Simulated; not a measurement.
# Pressure coefficient and volume deformation potential of the band gap of zinc-blende ZnSe

The band gap of zinc-blende ZnSe opens when the crystal is compressed. Anyone who models an emitter under pressure, or the hydrostatic part of the strain in an epitaxial layer, needs a law for this shift. A quadratic in pressure and a straight line in the logarithm of the volume are the two usual choices. We derive both, fix their coefficients from five computed volumes, and test them on a sixth, more compressed cell that was kept out of the fit.

## From bond length to pressure

In the zinc-blende structure all nearest-neighbour bonds are equal, and cubic symmetry fixes every angle. Under hydrostatic pressure the gap is therefore a function of the volume alone. We expand it in $\ln V$ about a reference volume $V_0$ and keep the first term, which is the first approximation:

$$E_g=E_0+a_V\ln\frac{V}{V_0}.$$

The coefficient $a_V$ is the volume deformation potential.

The second approximation is Murnaghan's: the bulk modulus rises linearly with pressure. With $p=P-P_0$ counted from the reference cell and $B_0$ the modulus there,

$$-\frac{dp}{d\ln V}=B_0+B'p .$$

Separating the variables and integrating from the reference cell gives

$$\ln\frac{V}{V_0}=-\int_0^p\frac{dp'}{B_0+B'p'}=-\frac{1}{B'}\ln\!\left(1+\frac{B'p}{B_0}\right).$$

The series $\ln(1+x)=x-x^2/2+x^3/3-\dots$ turns this into

$$\ln\frac{V}{V_0}=-\frac{p}{B_0}+\frac{B'p^2}{2B_0^2}-\frac{B'^2p^3}{3B_0^3}+\dots$$

The third approximation is to stop at the square:

$$E_g=E_0+\alpha p+\beta p^2,\qquad \alpha=-\frac{a_V}{B_0},\qquad \frac{\beta}{\alpha}=-\frac{B'}{2B_0}.$$

Even with a constant $a_V$ the shift is sublinear, because a stiffer crystal gives up less volume for each further step of pressure.

## The straight line to be fitted

Dividing by $p$, with the gap in eV and the pressure in GPa, gives a line in meV/GPa:

$$Y=\frac{10^3(E_g-E_0)}{p}=\alpha+\beta p .$$

We minimise $\sum(Y_i-\alpha-\beta p_i)^2$. Setting the derivative with respect to $\alpha$ to zero gives $\alpha=\bar Y-\beta\bar p$. Inserting this, with $u=p-\bar p$ and $w=Y-\bar Y$, leaves $\sum(w_i-\beta u_i)^2$, whose minimum lies at

$$\beta=\frac{\sum u_iw_i}{\sum u_i^2}=\frac{S_{xy}}{S_{xx}}.$$

## The computed cells

The gaps and pressures come from density-functional calculations in the local density approximation (LDA). Starting structures of one or more of the runs were taken from the Crystallography Open Database. Negative pressures belong to stretched cells, which a calculation can hold.

| quantity | symbol | value | unit | origin |
| --- | --- | --- | --- | --- |
| gap of the pivot row, nearest zero pressure | $E_0$ | 1.246 | eV | computed [1] |
| pressure there | $P_0$ | −0.001 | GPa | computed [1] |
| volume an atom there | $V_0$ | 21.5703 | Å³ | computed [1] |
| pressure of the withheld cell | $P^*$ | 2.340 | GPa | computed [1] |
| its volume an atom | $V^*$ | 20.9232 | Å³ | from the cell |
| gap of the most compressed fitted row | $E_1$ | 1.309 | eV | computed [1] |
| its volume an atom | $V_1$ | 21.2467 | Å³ | computed [1] |
| its pressure | $P_1$ | 1.120 | GPa | computed [1] |

[1] Computed: unnamed code, DFT LDA, scalar-relativistic, plane waves, PAW; PAW set soft_1.

Fitted rows beside the pivot; u = p less its mean, w = Y less its mean; the sums of the last two columns are S_xx and S_xy (computed: unnamed code, DFT LDA, scalar-relativistic, plane waves, PAW; PAW set soft_1):

| V (Å³ an atom) | E_g (eV) | p (GPa) | Y (meV/GPa) | u | w | u² | u·w |
| --- | --- | --- | --- | --- | --- | --- | --- |
| 21.2467 | 1.309 | 1.121 | 56.2 | 2.3772 | −3.68 | 5.6511 | −8.748 |
| 21.8938 | 1.185 | −1.033 | 59.1 | 0.2232 | −0.78 | 0.0498 | −0.174 |
| 22.2174 | 1.125 | −1.982 | 61.0 | −0.7258 | 1.12 | 0.5268 | −0.813 |
| 22.6488 | 1.048 | −3.131 | 63.2 | −1.8748 | 3.32 | 3.5149 | −6.224 |
| sum |  | −5.025 | 239.5 |  |  | 9.7426 | −15.959 |
| mean |  | −1.2562 | 59.88 |  |  |  |  |

## The quadratic law

The slope and the intercept are

$$\beta=\frac{-15.959}{9.7426}=-1.64\ \text{meV/GPa}^2,$$

$$\alpha=59.88-(-1.64)(-1.2562)=57.82\ \text{meV/GPa}.$$

Residuals of the line, Y less (intercept + slope × p) (arithmetic):

| p | Y | line | residual |
| --- | --- | --- | --- |
| 1.121 | 56.2 | 55.98 | 0.22 |
| −1.033 | 59.1 | 59.51 | −0.41 |
| −1.982 | 61.0 | 61.07 | −0.07 |
| −3.131 | 63.2 | 62.95 | 0.25 |

With four rows and two fitted constants, the scatter is the root of the sum of squared residuals over $4-2$:

$$s=\sqrt{\frac{\sum r_i^2}{2}}=0.38\ \text{meV/GPa}.$$

The withheld cell lies at

$$p^*=2.340-(-0.001)=2.341\ \text{GPa},$$

and the quadratic law gives it the gap

$$E^*_P=1.246+\frac{2.341\,(57.82-1.64\times2.341)}{10^3}=1.372\ \text{eV}.$$

Without the quadratic term the same $\alpha$ gives

$$E^*_{\rm lin}=1.246+\frac{2.341\times57.82}{10^3}=1.381\ \text{eV}.$$

The variance of a new $Y$ about the fitted line has three parts: its own scatter $s^2$, that of the mean, $s^2/n$, and that of the slope, $s^2/S_{xx}$, multiplied by the squared distance from the mean. Hence

$$\sigma_{\rm pred}=0.38\sqrt{1+\frac14+\frac{(2.341+1.2562)^2}{9.7426}}=0.61\ \text{meV/GPa},$$

or about 1.4 meV in the gap at $p^*$. Computed rows scatter through misfit and rounding, not at random, so this is a guide without a confidence level.

## The line in ln V

The reference cell and the most compressed fitted cell give

$$a_V=\frac{1.309-1.246}{\ln(21.2467/21.5703)}=-4.17\ \text{eV}.$$

Extended to the withheld volume, the line gives

$$E^*_V=1.246-4.17\,\ln\frac{20.9232}{21.5703}=1.373\ \text{eV}.$$

## Is stiffening enough to explain the sublinearity?

The fit gives

$$\frac{\beta}{\alpha}=\frac{-1.64}{57.82}=-0.028\ \text{GPa}^{-1}.$$

For the modulus we use the cells on either side of the reference, at 1.120 and −1.034 GPa:

$$B_0=\frac{1.120-(-1.034)}{\ln(21.8938/21.2467)}=71.8\ \text{GPa}.$$

With $B'=4.5$, a typical value chosen here and not fitted,

$$-\frac{B'}{2B_0}=-\frac{4.5}{2\times71.8}=-0.031\ \text{GPa}^{-1}.$$

The computed pressures and volumes themselves give $B'$ of about 4.6, so the choice of $B'$ does not cause the small difference. It comes from $a_V$, whose magnitude grows by about 5% from the most stretched to the most compressed cells and offsets a little of the stiffening. Stiffening thus accounts for the sublinearity, and $a_V$ is nearly constant over the range.

## The withheld cell

| quantity | this estimate | held against | unit | estimate less reference |
| --- | --- | --- | --- | --- |
| gap of the withheld cell, quadratic in P | 1.372 | 1.374 (a) | eV | −0.0020 |
| the same, linear in P | 1.381 | 1.374 (a) | eV | +0.0070 |
| the same, linear in ln V | 1.373 | 1.374 (a) | eV | −0.0010 |

(a) Full calculation of the withheld volume, by the program, DFT LDA, scalar-relativistic, plane waves, PAW; PAW set soft_1.

The reference is a full calculation at the same level, so the comparison tests the two laws and not the LDA.

The law linear in $P$ is 7 meV too high, well beyond the rounding: the quadratic term is needed. The other two estimates are low by 1 to 2 meV, and the line in $\ln V$ is the closer. The gaps of the same calculations before rounding keep that order, with misses of roughly 0.7 meV for the line in $\ln V$ and 1.2 meV for the quadratic law. The order depends on the choice of rows, however. Drawn to the most stretched cell instead, the line would have $a_V$ of about −4.1 eV and a prediction about 3 meV lower, which reverses it.

## Where the laws fail

The quadratic law has a known bias. The first dropped term adds $\gamma p^2$ to $Y$, with $\gamma=\alpha B'^2/3B_0^2$, roughly 0.08 meV/GPa³. A line through the end points $p_a$ and $p_b$ of the fitted range then misses $Y$ by $\gamma(p-p_a)(p-p_b)$. At the withheld cell this is about 0.5 meV/GPa, so the predicted gap comes out roughly 1 meV too low, and the error grows with further compression. The residuals have the pattern such a term would leave, and the pattern persists when the gaps are taken before rounding.

The line in $\ln V$ avoids this truncation but needs the volume, and its error grows as $a_V$ drifts away from the fitted value. Neither law survives the transition to a denser structure at high pressure, and neither contains the valence-band splitting caused by non-hydrostatic strain.

The LDA understates the gap itself; its change with volume is the sounder result. A common offset in the computed pressures cancels in $p$, but it moves the point called zero pressure. An offset of 0.3 GPa would change the zero-pressure coefficient by $2\beta\times0.3$ GPa, about 1 meV/GPa.

## The limiting input

The gap $E_1$ of the most compressed fitted cell limits both predictions. The deformation potential is proportional to $E_1-E_0$, only 63 meV, so an error of 1 meV in $E_1$ changes $a_V$ by nearly 2%. The withheld cell lies twice as far from the reference in $\ln V$, so its predicted gap moves by 2 meV.

In the quadratic fit, a change $\delta$ in that cell's $Y$ moves the line at $p^*$ by $\delta\,[1/4+u_1(p^*-\bar p)/S_{xx}]$, about $1.1\,\delta$. An error of 1 meV in $E_1$ therefore again shifts the prediction by a little over 2 meV. Such an error would outweigh the difference between the two laws, so they can be ranked only with gaps carried to a tenth of a meV or better.

Measured cost of this study's runs, whether or not they are used above (LDA, ZnSe, 2 atoms, k-mesh 8×8×8, cutoff 420 eV), all on 4 threads of Arm Neoverse V1, shared host:

| run | q-mesh | runs | wall time |
| --- | --- | --- | --- |
| cell relaxation | – | 2 | 2.1 to 4.4 s each |
| DFPT phonons | 4×4×4 | 6 | 2.3 to 2.6 min each |
| SCF | – | 5 | 0.98 to 1.1 s each |
